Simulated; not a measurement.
# Preparing SnO2 (P4_2/mnm) as a host crystal

Aim: the runs on the perfect crystal SnO2 (P4_2/mnm) that a defect calculation needs first.

Calculated with an electronic-structure code; plane-wave PAW DFT, r2SCAN; single point of the host's primitive cell on a dense mesh; PAW set soft_1, in the first sound run; inputs show where later runs differ.

## (1) The starting structure

It takes space group P4_2/mnm (No. 136, tetragonal). Conventional cell: a = 4.615 Å, b = 4.615 Å, c = 3.105 Å, α = 90.00°, β = 90.00°, γ = 90.00°. Sn has 6 O at 2.00 Å nearest. O has 3 Sn at 2.00 Å nearest. Farther neighbours and most contacts between anions are not listed.

## (2) Primitive cell on a dense mesh

A dense mesh gives the host's converged energy, against which the supercell's sampling is tested.

File dense/input.yaml:

```yaml
crystal:
  lattice:
    - [4.6150189905, 0.0, 0.0]
    - [0.0, 4.6150189905, 0.0]
    - [0.0, 0.0, 3.1046610209]
  atoms:
    - { symbol: Sn, position: [0.5, 0.5, 0.5] }
    - { symbol: Sn, position: [0.0, 0.0, 0.0] }
    - { symbol: O, position: [0.1940572332, 0.8059427668, 0.5] }
    - { symbol: O, position: [0.8059427668, 0.1940572332, 0.5] }
    - { symbol: O, position: [0.3059427668, 0.3059427668, 0.0] }
    - { symbol: O, position: [0.6940572332, 0.6940572332, 0.0] }
basis:
  ecutwfc: 500
  xc_grid: 2
hamiltonian:
  xc: r2scan
  pseudopotentials: { kind: paw, paw: { folder: soft_1 } }
kpoints:
  mp_grid: { grid: [6, 6, 9] }
scf:
  occupations: { method: fermi_dirac, width: 0.01 }
  max_iter: 80
```

Launch:

```
dft run input.yaml --threads 4 --pin off --max-ram 15073MiB --backend cpu --events-out ev --progress --plain --runs-dir out
```

Numbers of over 12 decimals in the logs are rounded to 6 here.

Log:

```text
Engine: dft, aarch64-unknown-linux-gnu
Pseudopotentials: kind: paw
Pseudopotential: Sn, paw, valence charge 14, recommended cutoff 500 eV (meta_gga), soft_1/Sn.paw
Pseudopotential: O, paw, valence charge 6, recommended cutoff 500 eV (meta_gga), soft_1/O.paw
Functional definition: r2SCAN
  parameter k0 = 0.174
  parameter k1 = 0.065
  parameter a1 = 4.9479
  exchange = r2scan_x(k0 = k0, k1 = k1, a1 = a1)
  correlation = r2scan_c
Crystal: 6 atoms, lattice volume = 66.124 Å³
Basis set: ecut = 500 eV, 1679 PW (Γ), exchange–correlation on 72×72×48 points (8 copies of the dense FFT grid, shifted against one another)
Bands: 32, of which v1, the nominal top of the filled ones, is band 26 counted from 1 (25 counted from 0)
Symmetry: 16 space group operations
Space group: P42/mnm (ITA 136), of the structure as read, at distance tolerance 4.0e-5 Å
k-points: 50 of 324
Non-local potential: Sn, projectors of the file, l = 0: 2, l = 1: 2, l = 2: 2, l = 3: 1
Non-local potential: O, projectors of the file, l = 0: 2, l = 1: 2, l = 2: 1
PAW form: soft (Blöchl's): semilocal exchange-correlation on the pseudo side does not see the compensation charge
PAW frozen core: Sn, regenerated for the run's functional (the file was generated under x = pbe(κ = 0.804, μ = 0.219515), c = pbe(β = 0.066725))
PAW frozen core: O, regenerated for the run's functional (the file was generated under x = pbe(κ = 0.804, μ = 0.219515), c = pbe(β = 0.066725))
PAW one-centre angular grid: Sn, 590 points (default); XC on 160 Gauss nodes
PAW one-centre angular grid: O, 302 points (default); XC on 160 Gauss nodes
Initial density: superposition of atomic densities (chi_scale 0.1, normalization cell, long waves kept (reshape's long-wave potential 0.00 eV rms))
Initial wavefunctions: pseudopotential atomic-orbital guess
Functional: x = r2scan, c = r2scan; τ floored in thin density (d = 2e-4 eV/Å³)
SCF iter   1: F=—  HF=-14352.547817 eV  |F-HF|=—  |Δ(HF+E_count)|=         —  Δρ=9.58e-2  dr2=4.89e0  dr2_τ=6.80e-1  ethr=3.10e-3  ⟨swp⟩=6.2  Hψ=7087  notcnv=0
preconditioner: auto → Resta (q_TF=auto, 2.621 Å⁻¹)  ε∞=3.2  [insulator: Δε(μ)=3.162 eV  Ē_g=22.115 eV  σ=0.010 eV  W_gap=1.00  n_scr=18 (ndim 8)  ℏωp=32.9 eV  f_vac=0.000  D(μ)=0.00/eV (n_scr^D=0)  ε∞_Penn≈3.2]
SCF iter   2: F=—  HF=-14351.978426 eV  |F-HF|=—  |Δ(HF+E_count)|=   5.69e-1  Δρ=4.36e-2  dr2=7.16e-1  dr2_τ=7.47e-2  ethr=3.10e-3  ⟨swp⟩=2.2  Hψ=3134  notcnv=0  defer=87
SCF iter   3: F=—  HF=-14352.112836 eV  |F-HF|=—  |Δ(HF+E_count)|=   1.34e-1  Δρ=1.49e-2  dr2=1.04e-1  dr2_τ=7.67e-3  ethr=1.38e-3  ⟨swp⟩=3.2  Hψ=3039  notcnv=0  defer=37
automatic band count: iteration 3 solves 31 bands in place of 32: the levels show a gap, and the empty bands left out lie too high to hold charge; the band table lists the bands solved (type scf.n_extra_bands for more)
SCF iter   4: F=—  HF=-14352.122610 eV  |F-HF|=—  |Δ(HF+E_count)|=   9.77e-3  Δρ=2.69e-3  dr2=2.47e-3  dr2_τ=4.12e-4  ethr=2.00e-4  ⟨swp⟩=2.6  Hψ=2545  notcnv=0  defer=37
SCF iter   5: F=—  HF=-14352.123570 eV  |F-HF|=—  |Δ(HF+E_count)|=   9.61e-4  Δρ=6.47e-4  dr2=1.59e-4  dr2_τ=1.61e-5  ethr=4.74e-6  ⟨swp⟩=2.1  Hψ=2332  notcnv=0  defer=37
SCF iter   6: F=—  HF=-14352.123653 eV  |F-HF|=—  |Δ(HF+E_count)|=   8.26e-5  Δρ=1.30e-4  dr2=7.58e-6  dr2_τ=8.60e-7  ethr=3.05e-7  ⟨swp⟩=2.0  Hψ=2407  notcnv=0  defer=37
SCF iter   7: F=—  HF=-14352.123653 eV  |F-HF|=—  |Δ(HF+E_count)|=   4.60e-7  Δρ=9.28e-6  dr2=4.93e-8  dr2_τ=3.61e-9  ethr=1.92e-10  ⟨swp⟩=2.7  Hψ=5323  notcnv=0
SCF iter   8: F=-14352.123653 eV  HF=-14352.123653 eV  |F-HF|=6.91e-10  |Δ(HF+E_count)|=   2.91e-8  Δρ=2.06e-6  dr2=2.73e-9  dr2_τ=1.81e-10  ethr=9.47e-11  ⟨swp⟩=1.0  Hψ=4740  notcnv=0
SCF 1 converged in 8 iterations: F = -14352.123653 eV  dr2 = 2.73e-9
  greatest PAW one-centre occupation: 0.996 electrons in one spin orbital (limit 2), on the Sn atom at site 1 (counted from 0), in its partial waves of l = 2
SCF converged after 8 iterations
Free energy (F): -14352.123653 eV
Harris-Foulkes:  -14352.123653 eV  (|F-HF|=6.91e-10)
Internal energy: -14352.123653 eV  (E = F + TS)
E sigma→0 (E₀):  -14352.123653 eV
Fermi energy:    11.818046 eV
--- Per-component energies (eV) ---
  E_band       = -88.697048
  E_kinetic    = 1034.815981
  E_local      = -3013.650219  (includes V_loc(G=0)·N_el)
  E_nonlocal   = 501.118212
  E_hartree    = 1399.903579
  E_xc         = -516.361792
  E_vxc        = -580.407575  (∫ρ·V_xc dr)
  E_paw        = -9463.458614  (= ΣΔE_a)
  E_vpaw       = -866.411881  (= ΣTr[D̂ρ^β])
  E_aug_tail   = 0.001482  (compensation charges beyond the density's cutoff)
  E_vtau       = 36.030291  (kinetic-family band-sum trace: ∫τ·v_τ [+ j·A + Jᵃ·Aᵃ] dr)
  E_ewald      = -4295.835161
  E_core_change = 1.342878  (= ΣΔE_core)
  E_smearing   = -0.000000  (= −TS)
  E_closure    = -0.000000  (closes the sum)
  Σ components = -14352.123653   (vs F -14352.123653, Δ=0.00e0)
```

Run time: 3 s. Hardware: 4 threads of Arm Neoverse V2, shared host; peak memory 0.42 GiB; 11 s of CPU time.

## (3) Self-consistent run

This step: plane-wave PAW DFT, r2SCAN; single point of the defect-free supercell, a test of its k-points; PAW set soft_1.

System of this step: SnO2 (P4_2/mnm). The cell holds 72 atoms: 24 Sn and 48 O. Cell: a = 9.230 Å, b = 9.230 Å, c = 9.314 Å, α = 90.0°, β = 90.0°, γ = 90.0°.

File pristine.sampling/input.yaml:

```yaml
crystal:
  lattice:
    - [9.2300379809, 0.0, 0.0]
    - [0.0, 9.2300379809, 0.0]
    - [0.0, 0.0, 9.3139830627]
  atoms:
    - { symbol: Sn, position: [0.25, 0.25, 0.1666666667] }
    - { symbol: Sn, position: [0.0, 0.0, 0.0] }
    - { symbol: O, position: [0.0970286166, 0.4029713834, 0.1666666667] }
    - { symbol: O, position: [0.4029713834, 0.0970286166, 0.1666666667] }
    - { symbol: O, position: [0.1529713834, 0.1529713834, 0.0] }
    - { symbol: O, position: [0.3470286166, 0.3470286166, 0.0] }
    - { symbol: Sn, position: [0.25, 0.25, 0.5] }
    - { symbol: Sn, position: [0.0, 0.0, 0.3333333333] }
    - { symbol: O, position: [0.0970286166, 0.4029713834, 0.5] }
    - { symbol: O, position: [0.4029713834, 0.0970286166, 0.5] }
    - { symbol: O, position: [0.1529713834, 0.1529713834, 0.3333333333] }
    - { symbol: O, position: [0.3470286166, 0.3470286166, 0.3333333333] }
    - { symbol: Sn, position: [0.25, 0.25, 0.8333333333] }
    - { symbol: Sn, position: [0.0, 0.0, 0.6666666667] }
    - { symbol: O, position: [0.0970286166, 0.4029713834, 0.8333333333] }
    - { symbol: O, position: [0.4029713834, 0.0970286166, 0.8333333333] }
    - { symbol: O, position: [0.1529713834, 0.1529713834, 0.6666666667] }
    - { symbol: O, position: [0.3470286166, 0.3470286166, 0.6666666667] }
    - { symbol: Sn, position: [0.25, 0.75, 0.1666666667] }
    - { symbol: Sn, position: [0.0, 0.5, 0.0] }
    - { symbol: O, position: [0.0970286166, 0.9029713834, 0.1666666667] }
    - { symbol: O, position: [0.4029713834, 0.5970286166, 0.1666666667] }
    - { symbol: O, position: [0.1529713834, 0.6529713834, 0.0] }
    - { symbol: O, position: [0.3470286166, 0.8470286166, 0.0] }
    - { symbol: Sn, position: [0.25, 0.75, 0.5] }
    - { symbol: Sn, position: [0.0, 0.5, 0.3333333333] }
    - { symbol: O, position: [0.0970286166, 0.9029713834, 0.5] }
    - { symbol: O, position: [0.4029713834, 0.5970286166, 0.5] }
    - { symbol: O, position: [0.1529713834, 0.6529713834, 0.3333333333] }
    - { symbol: O, position: [0.3470286166, 0.8470286166, 0.3333333333] }
    - { symbol: Sn, position: [0.25, 0.75, 0.8333333333] }
    - { symbol: Sn, position: [0.0, 0.5, 0.6666666667] }
    - { symbol: O, position: [0.0970286166, 0.9029713834, 0.8333333333] }
    - { symbol: O, position: [0.4029713834, 0.5970286166, 0.8333333333] }
    - { symbol: O, position: [0.1529713834, 0.6529713834, 0.6666666667] }
    - { symbol: O, position: [0.3470286166, 0.8470286166, 0.6666666667] }
    - { symbol: Sn, position: [0.75, 0.25, 0.1666666667] }
    - { symbol: Sn, position: [0.5, 0.0, 0.0] }
    - { symbol: O, position: [0.5970286166, 0.4029713834, 0.1666666667] }
    - { symbol: O, position: [0.9029713834, 0.0970286166, 0.1666666667] }
    - { symbol: O, position: [0.6529713834, 0.1529713834, 0.0] }
    - { symbol: O, position: [0.8470286166, 0.3470286166, 0.0] }
    - { symbol: Sn, position: [0.75, 0.25, 0.5] }
    - { symbol: Sn, position: [0.5, 0.0, 0.3333333333] }
    - { symbol: O, position: [0.5970286166, 0.4029713834, 0.5] }
    - { symbol: O, position: [0.9029713834, 0.0970286166, 0.5] }
    - { symbol: O, position: [0.6529713834, 0.1529713834, 0.3333333333] }
    - { symbol: O, position: [0.8470286166, 0.3470286166, 0.3333333333] }
    - { symbol: Sn, position: [0.75, 0.25, 0.8333333333] }
    - { symbol: Sn, position: [0.5, 0.0, 0.6666666667] }
    - { symbol: O, position: [0.5970286166, 0.4029713834, 0.8333333333] }
    - { symbol: O, position: [0.9029713834, 0.0970286166, 0.8333333333] }
    - { symbol: O, position: [0.6529713834, 0.1529713834, 0.6666666667] }
    - { symbol: O, position: [0.8470286166, 0.3470286166, 0.6666666667] }
    - { symbol: Sn, position: [0.75, 0.75, 0.1666666667] }
    - { symbol: Sn, position: [0.5, 0.5, 0.0] }
    - { symbol: O, position: [0.5970286166, 0.9029713834, 0.1666666667] }
    - { symbol: O, position: [0.9029713834, 0.5970286166, 0.1666666667] }
    - { symbol: O, position: [0.6529713834, 0.6529713834, 0.0] }
    - { symbol: O, position: [0.8470286166, 0.8470286166, 0.0] }
    - { symbol: Sn, position: [0.75, 0.75, 0.5] }
    - { symbol: Sn, position: [0.5, 0.5, 0.3333333333] }
    - { symbol: O, position: [0.5970286166, 0.9029713834, 0.5] }
    - { symbol: O, position: [0.9029713834, 0.5970286166, 0.5] }
    - { symbol: O, position: [0.6529713834, 0.6529713834, 0.3333333333] }
    - { symbol: O, position: [0.8470286166, 0.8470286166, 0.3333333333] }
    - { symbol: Sn, position: [0.75, 0.75, 0.8333333333] }
    - { symbol: Sn, position: [0.5, 0.5, 0.6666666667] }
    - { symbol: O, position: [0.5970286166, 0.9029713834, 0.8333333333] }
    - { symbol: O, position: [0.9029713834, 0.5970286166, 0.8333333333] }
    - { symbol: O, position: [0.6529713834, 0.6529713834, 0.6666666667] }
    - { symbol: O, position: [0.8470286166, 0.8470286166, 0.6666666667] }
basis:
  ecutwfc: 500
  xc_grid: 2
hamiltonian:
  xc: r2scan
  pseudopotentials: { kind: paw, paw: { folder: soft_1 } }
kpoints:
  mp_grid: { grid: [1, 1, 1], shift: [0.25, 0.25, 0.25] }
scf:
  occupations: { method: fermi_dirac, width: 0.01 }
  max_iter: 80
```

Log:

```text
[...]
Crystal: 72 atoms, lattice volume = 793.492 Å³
Basis set: ecut = 500 eV, 20117 PW (Γ), exchange–correlation on 144×144×144 points (8 copies of the dense FFT grid, shifted against one another)
Bands: 384, of which v1, the nominal top of the filled ones, is band 312 counted from 1 (311 counted from 0)
Symmetry: 48 space group operations
k-points: 1
[...]
SCF iter   1: F=—  HF=-172230.581084 eV  |F-HF|=—  |Δ(HF+E_count)|=         —  Δρ=9.58e-2  dr2=5.86e1  dr2_τ=8.15e0  ethr=3.10e-3  ⟨swp⟩=5.0  Hψ=1392  notcnv=0  defer=50
[...]
SCF iter   8: F=-172225.488688 eV  HF=-172225.488688 eV  |F-HF|=1.93e-8  |Δ(HF+E_count)|=   1.40e-6  Δρ=9.38e-6  dr2=4.99e-7  dr2_τ=4.93e-8  ethr=1.27e-10  ⟨swp⟩=4.0  Hψ=918  notcnv=0
SCF 1 converged in 8 iterations: F = -172225.488688 eV  dr2 = 4.99e-7
[...]
SCF converged after 8 iterations
Free energy (F): -172225.488688 eV
[...]
Internal energy: -172225.488688 eV  (E = F + TS)
E sigma→0 (E₀):  -172225.488688 eV
Fermi energy:    12.223228 eV
[...]
```

Elapsed: 9.9 s, on 4 threads; peak memory 2.2 GiB; 37 s of CPU time.

Numbers from this step:

```
energy over dense mesh : -6.74e-5 eV/atom
```

(Part 1 of 3 ends here.)

[Logs are printed without paths, hosts, clocks, repeated set-up lines and the standing remarks that a program may print on its own settings, such as how far it seeks lower states.]

[Hosts, paths, dates, database ids (printed as entryN), source tags and the programs' standing remarks are cut or masked in the printed files.]

[Runs of the host that timed out are not shown.]

[For some hosts the program warned that the k-mesh of the response run may be too coarse for force constants and the static dielectric constant; such warnings are not always shown.]

[The program warned that the k-mesh of a response run behind this text may be too coarse: force constants, and the static dielectric constant and all else formed from them, are not shown converged.]
